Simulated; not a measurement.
# The substitutional impurity vanadium_P in Mg2P2O7 (C2/m) at charge 0, part 2 of 2

Wanted: the geometry of vanadium_P at charge 0 in Mg2P2O7 (C2/m), and the states that it brings. We take a cell of 88 host atoms with 1 P taken out and 1 V put in.

Plane-wave PAW DFT, PBEsol and r2SCAN; relaxation and single points of a defect supercell.

So far. Step 3 (Single point): Under PBEsol at the first k-point of a 2×2×2 shifted mesh, the highest filled state is spread over 17 of 88 atoms, and the lowest empty one, 3.30 eV above it, is spread over 2 of 88 atoms.

### 3. Single point (continued)

ELF in the ab plane at fractional z = 0.547, through the centre, with atoms of V and O and P within 0.45 Å of it. It is the smooth field of the valence electrons, not physical close to the nuclei.

Values, 13 rows by 16 columns, each cell a mean:
```
0.65 0.38 0.04 0.36 0.69 0.60 0.28 0.66 0.51 0.16 0.02 0.30 0.68 0.66 0.29 0.67
0.21 0.04 0.03 0.24 0.38 0.26 0.12 0.45 0.25 0.04 0.02 0.18 0.35 0.29 0.10 0.41
0.40 0.05 0.10 0.16 0.11 0.23 0.50 0.70 0.39 0.04 0.11 0.21 0.12 0.22 0.51 0.71
0.08 0.16 0.59 0.72 0.34 0.06 0.28 0.32 0.07 0.16 0.60 0.75 0.40 0.06 0.34 0.39
0.09 0.39 0.78 0.66 0.25 0.02 0.02 0.06 0.15 0.35 0.75 0.64 0.24 0.02 0.03 0.03
0.59 0.45 0.31 0.16 0.05 0.06 0.10 0.59 0.72 0.53 0.27 0.14 0.06 0.14 0.06 0.30
0.79 0.69 0.10 0.13 0.41 0.27 0.18 0.66 0.78 0.59 0.07 0.11 0.49 0.59 0.30 0.68
0.44 0.23 0.03 0.32 0.40 0.46 0.66 0.32 0.34 0.14 0.02 0.26 0.54 0.52 0.12 0.46
0.26 0.03 0.03 0.09 0.09 0.53 0.55 0.30 0.21 0.03 0.02 0.06 0.16 0.25 0.32 0.57
0.23 0.07 0.40 0.63 0.36 0.08 0.33 0.53 0.17 0.07 0.35 0.49 0.18 0.14 0.51 0.65
0.05 0.30 0.75 0.75 0.50 0.06 0.15 0.11 0.05 0.36 0.77 0.76 0.35 0.04 0.21 0.16
0.46 0.37 0.51 0.40 0.11 0.02 0.05 0.37 0.46 0.37 0.59 0.38 0.08 0.03 0.02 0.24
0.75 0.67 0.13 0.06 0.23 0.24 0.25 0.77 0.80 0.45 0.10 0.05 0.25 0.35 0.17 0.69
```
Columns run along a (10.5 Å), rows up along b (10.5 Å). Atoms in or near the plane, at fractional coordinates: V at (0.38, 0.38), O at (0.01, 0.01), O at (0.20, 0.20), P at (0.39, 0.89), O at (0.01, 0.49), P at (0.89, 0.39), O at (0.49, 0.01), P at (0.89, 0.89), O at (0.51, 0.51).

### 4. Single point, r2SCAN

r2SCAN on the same structure is run to see how far the result rests on the functional, though not on the errors that semilocal functionals share; the sampling changes too, to one point at (¼, ¼, ¼), so differences hold both changes.

The sampling is now one point at (¼, ¼, ¼).

The input, q0.r2scan/input.yaml:

```yaml
crystal:
  checkpoint: "../q0.relax.run"
  host: checkpoint
basis:
  ecutwfc: 500
  xc_grid: 2
hamiltonian:
  xc: r2scan
kpoints:
  mp_grid: { grid: [1, 1, 1], shift: [0.25, 0.25, 0.25] }
scf:
  occupations: { method: fermi_dirac, width: 0.01 }
  max_iter: 100
output:
  forces: true
  eigenvalues: true
  charged_corrections:
    epsilon: [2.89, 2.75, 2.76]
    static_epsilon: [[10.54, 0.0, -2.36], [0.0, 8.2, 0.0], [-2.36, 0.0, 8.07]]
    defect_position: [0.38945, 0.38945, 0.546907]
checkpoint:
  write: "../q0.r2scan.run"
  compress: false
  write_wavefunctions: false
  write_every: 100000
```

On the command line:

```sh
$ dft run input.yaml --threads 4 --pin off --max-ram 7536MiB --backend cpu --events-out ev --progress --plain --runs-dir out
```

Run time: 60 s. Hardware: 4 threads of Arm Neoverse V1, shared host; peak memory 2.7 GiB; 3.8 min of CPU time.

Under r2SCAN at one point at (¼, ¼, ¼) the largest force component on this structure is 0.39 eV/Å, so it isn't at rest in these settings. Filled and empty levels lie 3.67 eV apart, against 3.30 eV under PBEsol at the same k-points.

### 5. A variation

The same structure is run with another model, to see what that does to the forces and levels; the change is named below.

The input, q0.try0/input.yaml:

```yaml
crystal:
  lattice:
    - [6.46385551, -8.31415728, 0.00417222]
    - [6.46385551, 8.31415728, 0.00417222]
    - [-2.10661701, 0.0, 8.7754908]
  atoms:
    - { symbol: Mg, position: [0.34752935, 0.1564359, 0.24001141] }
    - { symbol: Mg, position: [0.15689457, 0.34747969, 0.23966321] }
[... 7 atom lines left out ...]
    - { symbol: O, position: [0.30293037, 0.30285951, 0.37604726] }
[... 3 atom lines left out ...]
    - { symbol: V, position: [0.38157134, 0.38181159, 0.55363362] }
[... 1 atom line left out ...]
    - { symbol: O, position: [0.46703123, 0.29703851, 0.65634348] }
[... 2 atom lines left out ...]
    - { symbol: O, position: [0.29684117, 0.46694888, 0.65707694] }
[... 2 atom lines left out ...]
    - { symbol: O, position: [0.20119018, 0.20085695, 0.59797419] }
[... 5 atom lines left out ...]
    - { symbol: O, position: [0.19831039, 0.53941518, 0.36067226] }
[... 5 atom lines left out ...]
    - { symbol: Mg, position: [0.35238371, 0.66498207, 0.74492034] }
[... 16 atom lines left out ...]
    - { symbol: O, position: [0.53970034, 0.19793849, 0.36051893] }
[... 18 atom lines left out ...]
    - { symbol: P, position: [0.61431219, 0.61431073, 0.45663412] }
[... 15 atom lines left out ...]
    - { symbol: O, position: [0.5061367, 0.50715972, 0.50821474] }
[... 1 atom line left out ...]
    - { symbol: O, position: [0.69790628, 0.69760372, 0.60821347] }
  host:
    repeats: [2, 2, 2]
    atoms:
      - { symbol: Mg, position: [0.68826762, 0.31173238, 0.5] }
      - { symbol: Mg, position: [0.31173238, 0.68826762, 0.5] }
      # ... 9 more atoms of the perfect host
basis:
  ecutwfc: "450 eV"
  xc_grid: 2
hamiltonian:
  xc: pbesol
  hubbard: { sites: [{ species: V, l: d, u_eff: 5.0 }], double_counting: fll }
kpoints:
  mp_grid: { grid: [1, 1, 1], shift: [0.25, 0.25, 0.25] }
scf:
  occupations: { method: fixed }
  max_iter: 100
output:
  forces: true
  eigenvalues: true
  charged_corrections:
    epsilon: [2.89, 2.75, 2.76]
    static_epsilon: [[10.54, 0.0, -2.36], [0.0, 8.2, 0.0], [-2.36, 0.0, 8.07]]
    defect_position: [0.38945, 0.38945, 0.546907]
```

Run time: 49 s. Hardware: 4 threads; peak memory 2.3 GiB; 3 min of CPU time.

The change under test: basis.ecutwfc = "450 eV" (was 420) and hamiltonian.hubbard. Keys that steer the run, such as step limits, occupations and the start, can differ too, as the input shows.

With another functional, other potentials or another cell content the total energies don't compare. The largest force component is 0.265 eV/Å, against 0.016 at the end of the first run.

### 6. What came out

| Item | Value |
| --- | --- |
| charge | 0 |
| total moment | none, the run has no spin polarisation |
| energy gained in the first finished relaxation of this state as set up | 5.04 eV, from the randomly displaced start |
| largest displacement from the ideal sites (PBEsol) | 0.50 Å |
| neighbours of V14 (PBEsol) | O 1.69, O 1.69, O 1.69, O 1.76, O 2.46, Mg 3.23, Mg 3.23 Å |
| move of V14 off its site | 0.13 Å |
| highest filled state at the first k-point | spread over 17 of 88 atoms |
| lowest empty state at the first k-point | 3.30 eV above it, spread over 2 of 88 atoms |

What this shows: At charge 0 the cell relaxes by 5.04 eV from its start (a figure that depends in part on that start) in its first finished relaxation; after the last one (PBEsol) atoms stand up to 0.50 Å from the ideal sites; at the first k-point the highest filled state is spread over 17 of 88 atoms and the lowest empty one lies 3.30 eV above it. The energy fell by 5.042 eV from the randomly displaced start; against the sites as typed, O31 ends farthest off, by 0.50 Å, once the mean shift is taken out. Keep in mind: PBEsol makes the gap too small and tends to spread out bound carriers.

[Logs are printed without paths, hosts, clocks, repeated set-up lines and the standing remarks that a program may print on its own settings, such as how far it seeks lower states.]

[Hosts, paths, dates, database ids (printed as entryN), source tags and the programs' standing remarks are cut or masked in the printed files.]

[A defect's name tells the site on which it was built; relaxed atoms can leave that site.]

[For some hosts the program warned that the k-mesh of the response run may be too coarse for force constants and the static dielectric constant; such warnings are not shown here.]
